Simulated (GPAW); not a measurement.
# Cost against accuracy in the optics of PbSe (Clausthalite)

How far do the settings move the optical read-outs of PbSe (Clausthalite)?

Calculated with GPAW 26.7.0; DFT, LDA, plane-wave PAW (GPAW data sets), scalar-relativistic, RPA, optical limit.

### 1. Set-up

Symmetry: Fm-3m, No. 225, cubic system. Conventional cell: a = 6.121 Å, b = 6.121 Å, c = 6.121 Å, α = 90.00°, β = 90.00°, γ = 90.00°. Pb has 6 Se at 3.06 Å nearest. Se has 6 Pb at 3.06 Å nearest. Farther neighbours and most contacts between anions are not listed.

Coordinates:

```cif
data_structure
_symmetry_space_group_name_H-M 'P 1'
_symmetry_Int_Tables_number 1
_cell_length_a 4.3284
_cell_length_b 4.3284
_cell_length_c 4.3284
_cell_angle_alpha 60.000
_cell_angle_beta 60.000
_cell_angle_gamma 60.000
_cell_volume 57.34
loop_
_atom_site_label
_atom_site_type_symbol
_atom_site_fract_x
_atom_site_fract_y
_atom_site_fract_z
_atom_site_occupancy
Pb1 Pb 0.00000 0.00000 0.00000 1
Se2 Se 0.50000 0.50000 0.50000 1
```

### 2. Ground state

First the ground state: is it a metal or has it a gap?

This step: DFT, LDA, plane-wave PAW (GPAW data sets), scalar-relativistic, ground state (GPAW 26.7.0).

gs.py

```python
from ase import Atoms
from ase.dft.bandgap import bandgap
from gpaw import GPAW, PW, FermiDirac

atoms = Atoms(['Pb', 'Se'],
              cell=[[0.000000000000, 3.060650000000, 3.060650000000],
                    [3.060650000000, 0.000000000000, 3.060650000000],
                    [3.060650000000, 3.060650000000, 0.000000000000]],
              scaled_positions=[[0.000000000000, 0.000000000000, 0.000000000000],
                                [0.500000000000, 0.500000000000, 0.500000000000]],
              pbc=[True, True, True])
atoms.calc = GPAW(mode=PW(450), xc='LDA', kpts={'size': (6, 6, 6), 'gamma': True},
                  occupations=FermiDirac(0.05), maxiter=150, txt='gs.txt')
print('energy (eV)', atoms.get_potential_energy())
print('Fermi level (eV)', atoms.calc.get_fermi_level())
print('valence electrons', atoms.calc.get_number_of_electrons())
print('gap (eV)', bandgap(atoms.calc, output=None)[0])
print('direct gap (eV)', bandgap(atoms.calc, direct=True, output=None)[0])
atoms.calc.write('gs.gpw')
```

Launch:

```console
$ OMP_NUM_THREADS=1 python gs.py
```

Numbers of over 12 decimals in the logs are rounded to 6 here.

What it wrote:

```text
__  _  _
 | _ |_)|_||  |
 |__||  | ||/\| - 26.7.0

Versions:
  Python: 3.12.14
  ASE:    3.29.0
  Numpy:  2.5.5
  Scipy:  1.18.1
  Libxc:  7.0.0

Input parameters:
  mode=PW(ecut=450.000000),
  kpts=MonkhorstPack(size=(6, 6, 6), gamma=True),
  maxiter=150,
  occupations=Occupations(name='fermi-dirac', width=0.05, fixmagmom=False),
  xc=XC(name='LDA')

Diagonalizing LCAO Hamiltonian
Converting LCAO to pw mode

[...]
|          2 |       -10.958 |     2.000 |
|          3 |       -10.958 |     2.000 |
[...]
|         11 |        10.340 |     0.000 |
|         12 |        10.340 |     0.000 |

Gap: 0.146 eV
Transition (v -> c):
  (s=0, k=15, n=9, [0.50, 0.50, 0.50]) -> (s=0, k=15, n=10, [0.50, 0.50, 0.50])
No difference between direct/indirect transitions

--- standard output ---
energy (eV) -9.672970
Fermi level (eV) 5.842060
valence electrons 20.0
gap (eV) 0.145982
direct gap (eV) 0.145982
[key lines of the parts left out:]
Converged in 9 steps
Free energy:      -9.673866
dipole moment: (-25.972179, -25.972179, -25.972179)  # |e|*Ang
```

Elapsed: 11 s, on 1 thread of Intel Xeon Platinum 8175M at 2.50GHz (Skylake/Cascade Lake), shared host; peak memory 0.14 GiB.

Numbers from this step:

- energy: -9.673 eV
- Fermi energy: 5.842 eV
- electrons: 20

The gap, 0.15 eV, is so small that the occupations stay smeared, and the carriers that the smearing makes get a Drude term.

### 3. Bands for the response

At the fixed density, many empty bands are solved on the mesh of the response, since the spectrum sums over them.

This step: DFT, LDA, plane-wave PAW (GPAW data sets), scalar-relativistic, bands at fixed density (GPAW 26.7.0).

nscf.py

```python
from ase.dft.bandgap import bandgap
from gpaw import GPAW, FermiDirac

calc = GPAW('gs.gpw').fixed_density(kpts={'size': (16, 16, 16), 'gamma': True}, nbands=45, convergence={'bands': 39},
                                    occupations=FermiDirac(0.05), txt='nscf.txt')
print('gap (eV)', bandgap(calc, output=None)[0])
print('direct gap (eV)', bandgap(calc, direct=True, output=None)[0])
print('top band over the Fermi level (eV)', min(calc.get_eigenvalues(kpt=k)[38] for k in range(len(calc.get_ibz_k_points()))) - calc.get_fermi_level())
calc.write('full.gpw', mode='all')
```

Launch:

```console
$ OMP_NUM_THREADS=1 python nscf.py
```

What it wrote:

```text
Diagonalizing LCAO Hamiltonian
Converting LCAO to pw mode
convergence criteria:
- Maximum integral of absolute [eigenst]ate change: 4e-08 eV^2 / valence electron
maximum number of iterations: 150

SCF iterations
|iter     |      energy | eigst |  dens |
|iter:   1||             | +3.62 |       |
|iter:   2||             | +2.24 |       |
|iter:   3||             | +1.36 |       |
[...]
|iter:  14||             | -6.48 |       |
|iter:  15||             | -7.01 |       |
|iter:  16||             | -7.49c|       |
SCF steps: 16
  __  _  _
 | _ |_)|_||  |
 |__||  | ||/\| - 26.7.0

Versions:
  Python: 3.12.14
  ASE:    3.29.0
  Numpy:  2.5.5
  Scipy:  1.18.1
  Libxc:  7.0.0

Input parameters:
  mode=PW(ecut=450.000000),
  convergence={'bands': 39},
  gpts=array([24, 24, 24]),
  kpts=MonkhorstPack(size=(16, 16, 16), gamma=True),
  maxiter=150,
  nbands=45,
  occupations=Occupations(name='fermi-dirac', width=0.05, fixmagmom=False),
  parallel={},
  xc=XC(name='LDA')

--- standard output ---
gap (eV) 0.145982
direct gap (eV) 0.145982
top band over the Fermi level (eV) 29.283702
```

The job ended after 4.6 min (1 thread; peak memory 0.32 GiB).

### 4. Dielectric function, RPA

Local fields let the induced charge screen the field inside the cell, which as a rule lowers ε, most along directions where the density is uneven.

This step: DFT, LDA, plane-wave PAW (GPAW data sets), scalar-relativistic, RPA, optical limit (GPAW 26.7.0).

df.py

```python
from gpaw.response.df import DielectricFunction

df = DielectricFunction('full.gpw', frequencies={'type': 'nonlinear', 'domega0': 0.03, 'omega2': 8},
                        ecut=80,
                        eta=0.2,
                        nbands=39,
                        rate=0.1,
                        txt='df.txt')
for direction in ['x']:
    df.get_dielectric_function(xc='RPA', direction=direction, filename=f'df_{direction}.csv')
```

Launch:

```console
$ OMP_NUM_THREADS=1 python df.py
```

What it wrote:

```text
Using integrator: PointIntegrator
NonLinearFrequencyDescriptor(from 0.000 to 49.462 eV, 464 points)
Nonperiodic BCs:  [False False False]
Using integrator: PointIntegrator
NonLinearFrequencyDescriptor(from 0.000 to 49.462 eV, 464 points)
Nonperiodic BCs:  [False False False]
Using integrator: PointIntegrator

Calculating chi0 body with:
    Ground state adapter containing:
    Number of spins: 1
    Number of kpoints: 4096
    Number of irreducible kpoints: 145
    Number of completely occupied states: 9
    Number of partially occupied states: 11

[...]
Integral kind: spectral function wings

Calculating drude chi0 with:
    Number of frequency points:464
    Plasma frequency decay rate: 0.1 eV

    Ground state adapter containing:
    Number of spins: 1
    Number of kpoints: 4096
    Number of irreducible kpoints: 145
    Number of completely occupied states: 9
    Number of partially occupied states: 11

Symmetries of q_c:
    Direct symmetries (Uq -> q): 48
    Indirect symmetries (TUq -> q): 0
In total 48 allowed symmetries.

145 groups of equivalent kpoints. 96.4599609375% reduction.

Integral kind: intraband
Plasma frequency:
[[0.09+0.j 0.  -0.j 0.  +0.j]
 [0.  -0.j 0.09+0.j 0.  +0.j]
 [0.  +0.j 0.  +0.j 0.09+0.j]]
```

Wall time 49 s (1 thread); peak memory 0.41 GiB.

Numbers from this step:

- main peak of the optical conductivity above 1 eV, first axis: 2.470 eV
- centre of weight of the strongest loss peak in the window: 15.08 eV

Im ε, E ∥ x against photon energy; read off at these points:

photon energy (eV), Im ε, E ∥ x and a bar:
```
      1.0        6.9 ######
      2.0       27.5 ########################
      2.4       34.8 ##############################
      3.0       22.4 ###################
      4.0        8.5 #######
      5.0        3.6 ###
      6.0        2.4 ##
      7.0        2.6 ##
      8.0        2.9 ##
      9.0        1.9 #
     10.0        1.5 #
     11.0        1.2 #
     12.0        1.0 #
     13.0        0.9 #
     14.0        0.6 
     15.0        0.4 
     16.0        0.3 
     17.0        0.3 
     18.0        0.5 
     19.0        0.6 
     20.0        0.5 
     21.0        0.5 
     22.0        0.4 
     23.0        0.3 
     24.0        0.2 
     25.0        0.2 
     26.0        0.3 
     27.0        0.3 
     28.0        0.3 
     29.0        0.2
```

The Im ε, E ∥ x has its highest peak at 2.36 eV.

### 5. Local-field cutoff, 130 eV

The size of the dielectric matrix is changed.

Edit df.py of step 4 so:

```diff
@@ -3,3 +3,3 @@
 df = DielectricFunction('full.gpw', frequencies={'type': 'nonlinear', 'domega0': 0.03, 'omega2': 8},
-                        ecut=80,
+                        ecut=130,
                         eta=0.2,
```

Launch:

```console
$ OMP_NUM_THREADS=1 python df.py
```

What it wrote:

```text
Using integrator: PointIntegrator
NonLinearFrequencyDescriptor(from 0.000 to 49.462 eV, 464 points)
Nonperiodic BCs:  [False False False]
Using integrator: PointIntegrator
NonLinearFrequencyDescriptor(from 0.000 to 49.462 eV, 464 points)
Nonperiodic BCs:  [False False False]
Using integrator: PointIntegrator

Calculating chi0 body with:
    Ground state adapter containing:
    Number of spins: 1
    Number of kpoints: 4096
    Number of irreducible kpoints: 145
    Number of completely occupied states: 9
    Number of partially occupied states: 11

[...]
Integral kind: spectral function wings

Calculating drude chi0 with:
    Number of frequency points:464
    Plasma frequency decay rate: 0.1 eV

    Ground state adapter containing:
    Number of spins: 1
    Number of kpoints: 4096
    Number of irreducible kpoints: 145
    Number of completely occupied states: 9
    Number of partially occupied states: 11

Symmetries of q_c:
    Direct symmetries (Uq -> q): 48
    Indirect symmetries (TUq -> q): 0
In total 48 allowed symmetries.

145 groups of equivalent kpoints. 96.4599609375% reduction.

Integral kind: intraband
Plasma frequency:
[[0.09+0.j 0.  -0.j 0.  +0.j]
 [0.  -0.j 0.09+0.j 0.  +0.j]
 [0.  +0.j 0.  +0.j 0.09+0.j]]
```

Wall time 60 s (1 thread); peak memory 0.93 GiB.

Numbers from this step:

| Quantity | Value |
| --- | --- |
| main peak of the optical conductivity above 1 eV, first axis | 2.473 eV |
| centre of weight of the strongest loss peak in the window | 15.09 eV |

The runs together. The Im ε by photon energy; read off at these points:

```
photon energy (eV)  base run  local-field cutoff, 130 eV
               1.0      6.85                        6.82
               2.0      27.5                        27.3
               2.4      34.8                        34.7
               3.0      22.4                        22.5
               4.0      8.47                        8.49
               5.0      3.62                        3.63
               6.0      2.41                        2.41
               7.0      2.56                        2.56
               8.0      2.87                        2.87
               9.0      1.87                        1.87
              10.0      1.52                        1.52
              11.0      1.21                        1.20
              12.0      1.04                        1.04
              13.0     0.921                       0.921
              14.0     0.583                       0.583
              15.0     0.384                       0.383
              16.0     0.311                       0.310
              17.0     0.300                       0.298
              18.0     0.482                       0.471
              19.0     0.635                       0.621
              20.0     0.505                       0.498
              21.0     0.539                       0.531
              22.0     0.372                       0.379
              23.0     0.266                       0.272
              24.0     0.221                       0.224
              25.0     0.207                       0.208
              26.0     0.259                       0.260
              27.0     0.290                       0.291
              28.0     0.284                       0.285
              29.0     0.200                       0.201
```

The conductivity's main peak above 1 eV stays at 2.47 eV and the centre of weight of the strongest loss peak stays at 15.1 eV, at about the same cost with the bands' step included (this step alone took 60 s, against 49 s).

The Im ε (base run) has its highest peak at 2.36 eV.

### 6. Carrier damping, 0.01 eV

The Drude term's damping is changed.

df.py

```python
from gpaw.response.df import DielectricFunction

df = DielectricFunction('full.gpw', frequencies={'type': 'nonlinear', 'domega0': 0.03, 'omega2': 8},
                        ecut=80,
                        eta=0.2,
                        nbands=39,
                        rate=0.01,
                        txt='df.txt')
for direction in ['x']:
    df.get_dielectric_function(xc='RPA', direction=direction, filename=f'df_{direction}.csv')
```

Launch:

```console
$ OMP_NUM_THREADS=1 python df.py
```

What it wrote:

```text
Using integrator: PointIntegrator
NonLinearFrequencyDescriptor(from 0.000 to 49.462 eV, 464 points)
Nonperiodic BCs:  [False False False]
Using integrator: PointIntegrator
NonLinearFrequencyDescriptor(from 0.000 to 49.462 eV, 464 points)
Nonperiodic BCs:  [False False False]
Using integrator: PointIntegrator

Calculating chi0 body with:
    Ground state adapter containing:
    Number of spins: 1
    Number of kpoints: 4096
    Number of irreducible kpoints: 145
    Number of completely occupied states: 9
    Number of partially occupied states: 11

[...]
Integral kind: spectral function wings

Calculating drude chi0 with:
    Number of frequency points:464
    Plasma frequency decay rate: 0.01 eV

    Ground state adapter containing:
    Number of spins: 1
    Number of kpoints: 4096
    Number of irreducible kpoints: 145
    Number of completely occupied states: 9
    Number of partially occupied states: 11

Symmetries of q_c:
    Direct symmetries (Uq -> q): 48
    Indirect symmetries (TUq -> q): 0
In total 48 allowed symmetries.

145 groups of equivalent kpoints. 96.4599609375% reduction.

Integral kind: intraband
Plasma frequency:
[[0.09+0.j 0.  -0.j 0.  +0.j]
 [0.  -0.j 0.09+0.j 0.  +0.j]
 [0.  +0.j 0.  +0.j 0.09+0.j]]
```

Run time: 50 s. Hardware: 1 thread; peak memory 0.41 GiB.

Numbers from this step:

| Property | Result |
| --- | --- |
| main peak of the optical conductivity above 1 eV, first axis | 2.470 eV |
| centre of weight of the strongest loss peak in the window | 15.08 eV |

(Continued in part 2 of 2.)

[Machine, clock and banner lines and Python warnings are left out of the logs.]

[Logs are printed without paths, hosts, clocks, repeated set-up lines and the standing remarks that a program may print on its own settings, such as how far it seeks lower states.]

[Hosts, paths, dates, database ids (printed as entryN), source tags and the programs' standing remarks are cut or masked in the printed files.]
